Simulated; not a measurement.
**How Bi2Te3 (Tellurobismuthite) absorbs and reflects light**

Aim: the dielectric function of Bi2Te3 (Tellurobismuthite), and the optical constants that follow from it.

Main program and level: unnamed code; DFT, PBE, plane-wave PAW, default files, scalar-relativistic, independent-particle optical response without local fields.

Experimental background.

“Metavalently bonded tellurides: the essence of improved thermoelectric performance in elemental Te” (2024, pmc:11014947) reports for Bi2Te3, rhombohedral, by FTIR optical absorption (individual Bi2Te3, 300 K): band gap (indirect optical gap from Tauc plot) 0.14 eV [Tauc-plot optical gap of a polycrystalline sample; carrier density not given …].

Report form: the programs' logs are mostly left out.

## 1. The structure

The structure is trigonal, space group R-3m (No. 166). The conventional cell has a = 4.386 Å, b = 4.386 Å, c = 30.497 Å, α = 90.00°, β = 90.00°, γ = 120.00°. Bi has 6 Te at 3.07 to 3.25 Å nearest. Nearest to Te lie 3 Bi at 3.07 Å. Te has 6 Bi at 3.25 Å nearest. Farther neighbours and most contacts between anions are not listed.

## 2. Ground state and bands

First the ground state: is it a metal or has it a gap?

This step: DFT, PBE, plane-wave PAW, default files, scalar-relativistic, ground state.

input.yaml reads:

```yaml
crystal:
  lattice:
    - [2.193, 1.2661291403, 10.1656666667]
    - [-2.193, 1.2661291403, 10.1656666667]
    - [0.0, -2.5322582807, 10.1656666667]
  atoms:
    - { symbol: Bi, position: [0.6, 0.6, 0.6] }
    - { symbol: Bi, position: [0.4, 0.4, 0.4] }
    - { symbol: Te, position: [0.7905, 0.7905, 0.7905] }
    - { symbol: Te, position: [0.2095, 0.2095, 0.2095] }
    - { symbol: Te, position: [0.0, 0.0, 0.0] }
kpoints:
  mp_grid: { grid: [6, 6, 6] }
  band_path:
    path:
      - [[0.0, 0.0, 0.0], [0.5, 0.0, 0.0], [0.5, 0.17700839, -0.17700839]]
      - [[0.82299161, 0.5, 0.17700839], [0.5, 0.5, 0.5], [0.0, 0.0, 0.0], [0.3385042, 0.0, -0.3385042]]
      - [[0.6614958, 0.3385042, 0.0], [0.5, 0.5, 0.0], [0.6614958, 0.6614958, 0.17700839], [0.5, 0.5, 0.5]]
      - [[0.5, 0.0, 0.0], [0.82299161, 0.3385042, 0.3385042]]
    npoints: 6
scf:
  occupations: { method: fermi_dirac, width: 0.05 }
  n_extra_bands: 9
hamiltonian:
  xc: pbe
  pseudopotentials: { kind: paw }
output:
  forces: true
  stress: true
  populations: true
  write_bands: true
  write_density: true
  write_potential: true
  elf: true
  volumetric_format: npy
```

Started as:

```sh
$ dft run input.yaml --threads 4 --pin off --max-ram 8192MiB --backend cpu --events-out ev --progress --plain --runs-dir out
```

Wall time 5.9 s (4 threads of Intel Xeon Platinum 8559C (Emerald Rapids), shared host); peak memory 0.89 GiB; 18 s of CPU time.

Read-outs, printed or worked out from the files:

- free energy: -45734.1087 eV
- Fermi energy: 9.465 eV
- gap by band count: 0.2921 eV
- electrons: 78
- symmetry operations: 12
- pressure: 1.901 GPa
- volume: 169.4 Å³
- gap on the path: 0.2921 eV
- least direct gap on the path: 0.2921 eV

There is a gap, 0.29 eV on the path, so no carriers' term is needed. The cell is left with a pressure of 1.9 GPa and forces up to 0.04 eV/Å, as it stands unrelaxed at this level.

Electronic bands along the path, in eV, zero at the Fermi level; v1 is the highest filled band, c1 the lowest empty one:

```tsv
point	v4	v3	v2	v1	c1	c2	c3	c4
Γ	-1.85	-1.02	-1.02	-0.15	0.14	0.50	0.50	1.82
halfway	-2.17	-1.13	-1.02	-0.77	0.87	1.28	1.31	2.37
L	-3.06	-2.56	-1.07	-0.66	0.43	0.91	2.60	2.64
halfway	-2.51	-2.33	-1.95	-1.73	2.02	2.05	2.58	2.68
B1	-2.71	-2.10	-1.13	-0.93	1.05	1.30	2.38	3.09
jump to B	-2.71	-2.10	-1.13	-0.93	1.05	1.30	2.38	3.09
halfway	-1.82	-1.66	-1.39	-1.36	1.42	1.87	1.93	2.06
Z	-1.56	-1.31	-1.31	-0.59	0.70	0.99	0.99	1.50
halfway	-1.71	-1.14	-1.14	-0.41	0.46	0.70	0.70	1.71
Γ	-1.85	-1.02	-1.02	-0.15	0.14	0.50	0.50	1.82
halfway	-2.62	-1.01	-0.98	-0.59	0.71	1.20	1.26	2.62
X	-3.12	-1.77	-1.53	-0.80	0.93	1.86	1.91	3.48
jump to Q	-3.12	-1.77	-1.53	-0.80	0.93	1.86	1.91	3.48
halfway	-3.27	-1.10	-0.76	-0.72	0.72	0.78	1.08	3.12
F	-2.14	-1.97	-1.70	-1.11	0.71	1.37	1.90	2.50
halfway	-2.35	-1.75	-1.65	-1.19	0.80	1.32	1.78	2.48
P1	-2.61	-1.51	-1.47	-1.38	1.03	1.16	1.54	2.46
halfway	-2.37	-1.57	-1.04	-0.65	0.79	1.00	1.91	2.51
Z	-1.56	-1.31	-1.31	-0.59	0.70	0.99	0.99	1.50
jump to L	-3.06	-2.56	-1.07	-0.66	0.43	0.91	2.60	2.64
halfway	-2.91	-2.09	-1.21	-0.95	0.71	1.10	1.89	2.55
P	-2.61	-1.51	-1.47	-1.38	1.03	1.16	1.54	2.46
```

Valence density in the ac plane of the conventional cell at fractional y = 0.000, with atoms of Bi and Te within 0.2 Å of it. It is the smooth field of the valence electrons, not physical close to the nuclei.

Values in units of 1e0 e/Å³, 24 rows by 14 columns, each cell a mean:
```
4.8 2.8 0.9 0.4 0.2 0.1 0.1 0.1 0.1 0.1 0.2 0.5 1.6 3.9
0.1 0.1 0.1 0.1 0.1 0.2 0.2 0.2 0.2 0.1 0.1 0.1 0.1 0.1
0.0 0.0 0.0 0.1 0.1 0.2 0.3 0.3 0.3 0.2 0.1 0.1 0.0 0.0
0.1 0.1 0.1 0.1 0.1 0.1 0.1 0.2 0.1 0.1 0.1 0.1 0.1 0.1
6.5 3.8 1.1 0.4 0.2 0.1 0.0 0.0 0.1 0.1 0.2 0.6 2.1 5.3
5.3 3.0 1.0 0.4 0.2 0.1 0.1 0.1 0.1 0.2 0.3 0.5 1.7 4.3
0.1 0.1 0.1 0.1 0.1 0.2 0.2 0.2 0.2 0.1 0.1 0.1 0.1 0.1
0.0 0.0 0.0 0.1 0.1 0.2 0.2 0.2 0.2 0.2 0.1 0.1 0.0 0.0
0.5 0.4 0.2 0.2 0.1 0.1 0.2 0.2 0.2 0.1 0.1 0.2 0.3 0.5
6.2 4.5 2.0 0.6 0.2 0.1 0.1 0.1 0.1 0.1 0.3 1.0 3.2 5.5
0.7 0.5 0.3 0.2 0.2 0.2 0.2 0.2 0.2 0.2 0.2 0.2 0.4 0.6
0.0 0.0 0.0 0.1 0.1 0.1 0.2 0.2 0.1 0.1 0.1 0.0 0.0 0.0
0.0 0.0 0.0 0.1 0.1 0.1 0.2 0.2 0.2 0.1 0.1 0.1 0.0 0.0
1.3 0.9 0.5 0.2 0.2 0.2 0.2 0.2 0.2 0.2 0.2 0.3 0.7 1.2
5.8 4.3 1.9 0.6 0.2 0.1 0.1 0.1 0.1 0.1 0.3 1.0 3.0 5.2
0.3 0.2 0.2 0.1 0.1 0.2 0.2 0.2 0.2 0.2 0.1 0.1 0.2 0.2
0.0 0.0 0.0 0.1 0.1 0.2 0.2 0.2 0.2 0.1 0.1 0.1 0.0 0.0
0.1 0.1 0.1 0.1 0.1 0.2 0.2 0.2 0.2 0.1 0.1 0.1 0.1 0.1
7.4 4.2 1.3 0.4 0.2 0.1 0.1 0.1 0.1 0.2 0.3 0.7 2.3 6.0
4.4 2.5 0.8 0.3 0.1 0.1 0.0 0.0 0.1 0.1 0.2 0.5 1.4 3.6
0.1 0.1 0.1 0.1 0.1 0.1 0.2 0.2 0.2 0.1 0.1 0.1 0.1 0.1
0.0 0.0 0.0 0.1 0.1 0.2 0.3 0.3 0.2 0.2 0.1 0.1 0.0 0.0
0.1 0.1 0.1 0.1 0.1 0.2 0.2 0.2 0.2 0.1 0.1 0.1 0.1 0.1
7.0 4.0 1.2 0.4 0.2 0.1 0.1 0.1 0.1 0.1 0.3 0.6 2.2 5.7
```

ELF in the ac plane of the conventional cell at fractional y = 0.000, with atoms of Bi and Te within 0.2 Å of it. It is the smooth field of the valence electrons, not physical close to the nuclei.

Values, 24 rows by 14 columns, each cell a mean:
```
0.34 0.39 0.50 0.54 0.47 0.29 0.17 0.15 0.21 0.38 0.52 0.54 0.46 0.35
0.21 0.20 0.17 0.18 0.23 0.30 0.35 0.35 0.33 0.27 0.20 0.17 0.18 0.21
0.02 0.04 0.11 0.26 0.42 0.53 0.59 0.60 0.57 0.49 0.35 0.18 0.07 0.03
0.27 0.24 0.20 0.20 0.29 0.41 0.50 0.52 0.46 0.35 0.24 0.19 0.22 0.26
0.30 0.38 0.51 0.57 0.48 0.27 0.10 0.07 0.16 0.37 0.54 0.56 0.45 0.33
0.27 0.34 0.48 0.55 0.51 0.35 0.22 0.19 0.27 0.43 0.55 0.53 0.42 0.30
0.22 0.21 0.20 0.20 0.23 0.29 0.32 0.33 0.31 0.26 0.21 0.19 0.21 0.22
0.03 0.05 0.11 0.24 0.39 0.49 0.54 0.55 0.53 0.46 0.32 0.17 0.07 0.04
0.30 0.29 0.28 0.29 0.36 0.45 0.51 0.52 0.49 0.41 0.32 0.28 0.28 0.30
0.21 0.25 0.40 0.40 0.31 0.21 0.17 0.16 0.18 0.26 0.36 0.42 0.34 0.20
0.28 0.28 0.29 0.34 0.44 0.53 0.56 0.56 0.54 0.49 0.40 0.31 0.29 0.28
0.03 0.04 0.08 0.18 0.29 0.38 0.42 0.43 0.41 0.35 0.24 0.14 0.06 0.04
0.05 0.06 0.11 0.22 0.35 0.44 0.48 0.49 0.47 0.41 0.29 0.16 0.08 0.05
0.30 0.31 0.32 0.35 0.42 0.48 0.51 0.52 0.50 0.46 0.38 0.33 0.32 0.30
0.23 0.26 0.40 0.40 0.30 0.20 0.16 0.15 0.17 0.25 0.35 0.42 0.35 0.22
0.26 0.25 0.24 0.29 0.39 0.50 0.56 0.57 0.54 0.45 0.34 0.26 0.24 0.25
0.03 0.04 0.10 0.21 0.35 0.45 0.50 0.50 0.48 0.41 0.29 0.15 0.07 0.03
0.29 0.28 0.26 0.24 0.25 0.29 0.32 0.33 0.31 0.27 0.24 0.25 0.27 0.29
0.21 0.29 0.46 0.57 0.54 0.36 0.20 0.17 0.26 0.46 0.57 0.53 0.38 0.23
0.38 0.44 0.53 0.53 0.43 0.23 0.11 0.09 0.15 0.32 0.49 0.55 0.50 0.41
0.19 0.17 0.15 0.20 0.33 0.48 0.56 0.58 0.53 0.41 0.27 0.16 0.15 0.18
0.02 0.04 0.10 0.23 0.39 0.50 0.55 0.56 0.53 0.46 0.32 0.17 0.07 0.03
0.29 0.27 0.23 0.21 0.23 0.29 0.33 0.34 0.31 0.26 0.22 0.22 0.25 0.28
0.29 0.33 0.48 0.57 0.52 0.32 0.15 0.12 0.21 0.42 0.56 0.54 0.41 0.28
```

## 3. Spectrum

With the density converged, the vertical transitions are summed over the zone.

This step: DFT, PBE, plane-wave PAW, default files, scalar-relativistic, independent-particle optical response without local fields.

input.yaml, the sections that differ from step 2:

```yaml
kpoints:
  mp_grid: { grid: [6, 6, 6] }
scf:
  occupations: { method: gaussian, width: 0.02 }
output:
  optics:
    e_range: [0, 20]
    de: 0.05
    sigma: 0.15
    nscf_kmesh: { grid: [6, 6, 6] }
    bands: { spectra_wanted_up_to: 20 }
# crystal, hamiltonian: as in step 2
```

The job ended after 3.2 min (4 threads; peak memory 2.4 GiB).

This step gave:

```
electronic dielectric constant ε∞, mean over x, y and z (by symmetry where fewer were run)                                                          : 42.58
absorption onset, first axis (α over 10⁴ cm⁻¹, or the direct gap if that lies higher)                                                               : 0.5674 eV
main peak of Im epsilon, first axis                                                                                                                 : 1.595 eV
centre of weight of the strongest loss peak in the window                                                                                           : 16.15 eV
photocurrent from vertical transitions in a film 500 nm thick on a perfect mirror (two passes), AM1.5G, no front reflection, all carriers collected : 64.65 mA/cm²
least direct gap on the mesh                                                                                                                        : 0.2919 eV
bands summed                                                                                                                                        : 120
spectra valid up to                                                                                                                                 : 27.52 eV
program's estimate of the k-sum error in Im epsilon                                                                                                 : 0.41 %
electrons in the f-sum                                                                                                                              : 60.70
```

Table of Im ε by photon energy; read off at these points:

```tsv
photon energy (eV)	E ∥ x or y	E ∥ z
0.00	0	0
0.50	1.33	1.18
1.00	23.5	13.9
1.50	96.0	68.7
1.60	101	88.3
1.80	80.1	112
2.00	49.8	79.7
2.50	17.5	23.5
3.00	8.32	10.2
3.50	4.66	5.24
4.00	2.90	2.86
4.50	2.55	1.78
5.00	2.27	1.22
5.50	2.36	0.975
6.00	3.22	1.85
6.50	7.84	4.65
7.00	5.35	5.99
7.50	4.44	5.40
8.00	2.95	3.21
8.50	2.27	2.35
9.00	1.79	1.83
9.50	1.45	1.40
10.00	1.3	1.17
10.50	1.24	1.11
11.00	1.04	0.993
11.50	0.902	0.869
12.00	0.766	0.784
12.50	0.781	0.733
13.00	0.755	0.716
13.50	0.770	0.739
14.00	0.615	0.568
14.50	0.627	0.609
15.00	0.631	0.566
15.50	0.404	0.398
16.00	0.237	0.237
16.50	0.220	0.229
17.00	0.253	0.233
17.50	0.234	0.210
18.00	0.198	0.181
18.50	0.174	0.165
19.00	0.164	0.145
19.50	0.150	0.130
20.00	0.135	0.117
```

Re ε against photon energy:

```tsv
photon energy (eV)	E ∥ x or y	E ∥ z
0.0	43.3	41.1
0.5	50.5	46.2
1.0	67.5	62.4
1.5	41.9	71.9
2.0	-34.2	-35.3
2.5	-23.7	-31.0
3.0	-14.8	-19.2
3.5	-9.25	-12.7
4.0	-5.63	-8.18
4.5	-3.02	-5.34
5.0	-1.61	-3.14
5.5	0.178	-0.925
6.0	2.05	1.52
6.5	0.950	0.675
7.0	-2.66	-0.183
7.5	-2.37	-2.46
8.0	-2.68	-2.78
8.5	-2.22	-2.38
9.0	-1.88	-2.02
9.5	-1.47	-1.61
10.0	-1.12	-1.23
10.5	-1.00	-0.970
11.0	-0.855	-0.853
11.5	-0.683	-0.671
12.0	-0.492	-0.496
12.5	-0.333	-0.384
13.0	-0.244	-0.244
13.5	-0.238	-0.231
14.0	-0.190	-0.185
14.5	-0.109	-0.102
15.0	-0.115	-0.119
15.5	-0.245	-0.191
16.0	-0.00342	-2.9e-4
16.5	0.149	0.132
17.0	0.237	0.218
17.5	0.268	0.264
18.0	0.320	0.323
18.5	0.377	0.376
19.0	0.436	0.433
19.5	0.481	0.480
20.0	0.525	0.530
```

Values under 1 per cm are given as 1. Table of absorption coefficient by photon energy:

```tsv
photon energy (eV)	E ∥ x or y (1/cm)	E ∥ z (1/cm)
0.000	1	1
0.500	4745	4384
1.000	1.4e5	88875
1.500	8.5e5	5.6e5
2.000	1.4e6	1.6e6
2.500	1.3e6	1.5e6
3.000	1.2e6	1.4e6
3.500	1.1e6	1.3e6
4.000	9.9e5	1.2e6
4.500	8.5e5	1.1e6
5.000	7.5e5	9.1e5
5.500	5.8e5	5.9e5
6.000	5.7e5	4.0e5
6.500	1.2e6	9.3e5
7.000	1.5e6	1.2e6
7.500	1.5e6	1.6e6
8.000	1.5e6	1.5e6
8.500	1.4e6	1.5e6
9.000	1.4e6	1.4e6
9.500	1.3e6	1.3e6
10.000	1.2e6	1.2e6
10.500	1.2e6	1.2e6
11.000	1.2e6	1.2e6
11.500	1.1e6	1.1e6
12.000	1.0e6	1.0e6
12.500	9.7e5	9.9e5
13.000	9.5e5	9.3e5
13.500	9.9e5	9.7e5
14.000	9.2e5	8.9e5
14.500	9.0e5	8.8e5
15.000	9.4e5	9.0e5
15.500	9.4e5	8.8e5
16.000	5.6e5	5.6e5
16.500	4.0e5	4.3e5
17.000	4.0e5	3.9e5
17.500	3.7e5	3.4e5
18.000	3.1e5	2.8e5
18.500	2.6e5	2.5e5
19.000	2.3e5	2.1e5
19.500	2.1e5	1.8e5
20.000	1.9e5	1.6e5
```

The reflectivity at normal incidence has structure finer than the step of the table below, so its rows give means over 0.5 eV, whole bins alone (the curve runs from 0 to 20 eV). Peaks (eV: height): E ∥ x or y 2.55: 80.0, 7.95: 51.2, 15.60: 38.9; E ∥ z 3.75: 82.8, 9.15: 52.2, 15.60: 34.8.

Reflectivity at normal incidence against photon energy; means over each step:

```tsv
photon energy (eV)	E ∥ x or y (%)	E ∥ z (%)
0.5	56.9	55.4
1.0	62.9	60.7
1.5	72.0	69.0
2.0	78.7	78.9
2.5	79.9	81.8
3.0	79.1	82.0
3.5	77.0	82.3
4.0	71.8	81.6
4.5	57.0	79.1
5.0	41.3	73.0
5.5	21.1	42.8
6.0	18.6	12.3
6.5	35.8	25.5
7.0	45.8	33.7
7.5	45.9	44.6
8.0	50.8	50.7
8.5	50.1	51.3
9.0	49.8	51.6
9.5	47.4	50.7
10.0	42.9	47.0
10.5	41.0	42.4
11.0	40.6	41.2
11.5	38.5	38.9
12.0	34.8	35.1
12.5	29.1	31.6
13.0	26.2	27.2
13.5	25.8	26.4
14.0	25.9	26.8
14.5	22.6	22.9
15.0	23.6	24.5
15.5	35.2	32.5
16.0	28.9	28.2
16.5	16.6	17.3
17.0	11.2	12.2
17.5	9.64	9.90
18.0	7.69	7.60
18.5	5.82	5.85
19.0	4.39	4.44
19.5	3.47	3.43
```

The loss function −Im 1/ε at q → 0 has structure finer than the step of the table below, so its rows give means over 0.5 eV, whole bins alone (the curve runs from 0 to 20 eV). Peaks (eV: height): E ∥ x or y 16.05: 4.28; E ∥ z 5.70: 0.857, 16.05: 4.27.

Table of loss function −Im 1/ε at q → 0 by energy loss; means over each step:

```tsv
energy loss (eV)	E ∥ x or y	E ∥ z
0.5	7.6e-4	7.0e-4
1.0	0.00447	0.00345
1.5	0.00869	0.00689
2.0	0.0137	0.0105
2.5	0.0203	0.0156
3.0	0.0292	0.0216
3.5	0.0434	0.0275
4.0	0.0747	0.0380
4.5	0.163	0.0578
5.0	0.302	0.113
5.5	0.405	0.541
6.0	0.227	0.400
6.5	0.129	0.207
7.0	0.150	0.173
7.5	0.174	0.157
8.0	0.186	0.177
8.5	0.227	0.211
9.0	0.269	0.248
9.5	0.342	0.310
10.0	0.437	0.408
10.5	0.492	0.510
11.0	0.577	0.588
11.5	0.709	0.725
12.0	0.924	0.908
12.5	1.08	1.08
13.0	1.19	1.24
13.5	1.21	1.25
14.0	1.46	1.54
14.5	1.56	1.60
15.0	1.54	1.68
15.5	2.01	2.16
16.0	3.99	3.90
16.5	3.14	3.24
17.0	2.14	2.32
17.5	1.84	1.85
18.0	1.41	1.33
18.5	1.01	0.973
19.0	0.754	0.703
19.5	0.594	0.528
```

From ε follow the optical constants at some laser and lamp lines:

```tsv
wavelength (nm)	n xy	k xy	R (%) xy	1/α xy	n z	k z	R (%) z	1/α z
1064	8.88	2.229	65.4	38 nm	8.36	1.485	62.8	57 nm
633	3.92	7.020	78.7	7.2 nm	5.60	7.863	78.8	6.4 nm
532	2.12	5.679	79.8	7.5 nm	2.58	6.565	81.6	6.4 nm
450	1.29	4.484	79.6	8.0 nm	1.45	5.119	82.0	7.0 nm
365	0.78	3.283	77.6	8.8 nm	0.79	3.801	82.1	7.6 nm
308	0.59	2.413	71.7	10 nm	0.49	2.872	81.4	8.5 nm
193	2.15	1.691	32.7	9.1 nm	1.71	1.382	26.1	11 nm
```

A polished face would reflect 80 % of daylight and look near white (CIE x = 0.311, y = 0.329 under D65).

The f-sum over the summed bands holds 60.7 of the cell's 78 electrons outside the frozen cores, 50 of which lie in bands more than 12 eV below the Fermi level, whose transitions come at higher energies. Up to 20 eV the strength has a mean oscillator energy of 2.4 eV, well above the main peak, so higher transitions carry much of it.

## 4. Results

| Quantity | Value |
| --- | --- |
| gap on the path | 0.292 eV |
| least direct gap on the path | 0.292 eV |
| electronic dielectric constant ε∞, mean over x, y and z (by symmetry where fewer were run) (independent particles) | 42.6 |
| absorption onset, first axis (α over 10⁴ cm⁻¹, or the direct gap if that lies higher) | 0.567 eV |
| main peak of Im epsilon, first axis | 1.59 eV |
| centre of weight of the strongest loss peak in the window, first axis | 16.1 eV |
| photocurrent from vertical transitions in a film 500 nm thick on a perfect mirror (two passes), AM1.5G, no front reflection, all carriers collected | 64.6 mA/cm² |

In words: At this level (PBE, independent particles) Bi2Te3 has a mean ε∞ = 42.6 and n = 7.89 at 1550 nm (E ∥ x); absorption sets in near 0.6 eV, and Im ε peaks at 1.6 eV (E ∥ x). The gap on the path is direct, 0.29 eV. The absorption coefficient passes 10⁴ cm⁻¹ at 0.57 eV, in the infrared, so it absorbs across the visible. The strongest loss structure up to 20 eV has its centre of weight at 16.1 eV; a free-electron gas of the 60.7 electrons in the f-sum would put its plasmon at 22.2 eV. Distinct maxima of Im ε, read by a parabola through the highest points, lie at 1.59 eV (101) and 6.58 eV (8.1) for E ∥ x or y. The f-sum over the summed bands holds 60.7 of the cell's 78 electrons outside the frozen cores, 50 of which lie in bands more than 12 eV below the Fermi level, whose transitions come at higher energies. Up to 20 eV the strength has a mean oscillator energy of 2.4 eV, well above the main peak, so higher transitions carry much of it. A polished face would reflect 80 % of daylight and look near white (CIE x = 0.311, y = 0.329 under D65). Excitons and phonon-assisted transitions are missing, and so are local fields; PBE gaps are as a rule too small, which pulls the onset down and ε∞ up, while the missing spin-orbit coupling works the other way with such heavy atoms. In the base run ε includes the program's bounded estimate of what the bands above those summed add. Spin-orbit coupling is left out although heavy atoms are present. Besides steps told in other documents, this task had 1 step that ran out of time; those not told in a step above aren't shown.

Calculation against experiment:

| quantity | measured | PBE |
| --- | --- | --- |
| band gap (least gap) (eV) | 0.14 | 0.29 (+0.15 eV) |

Measured values from pmc:11014947 (2024).

**Verdict.** The band gap is off by +0.15 eV. An optical gap can lie under the band gap by the exciton's binding. Spin-orbit coupling, left out here, can change the gap with such heavy elements. Zero-point and thermal motion shift the measured gap. No cell relaxation is part of this session.

[Logs are printed without paths, hosts, clocks, repeated set-up lines and the standing remarks that a program may print on its own settings, such as how far it seeks lower states.]

[Hosts, paths, dates, database ids (printed as entryN), source tags and the programs' standing remarks are cut or masked in the printed files.]
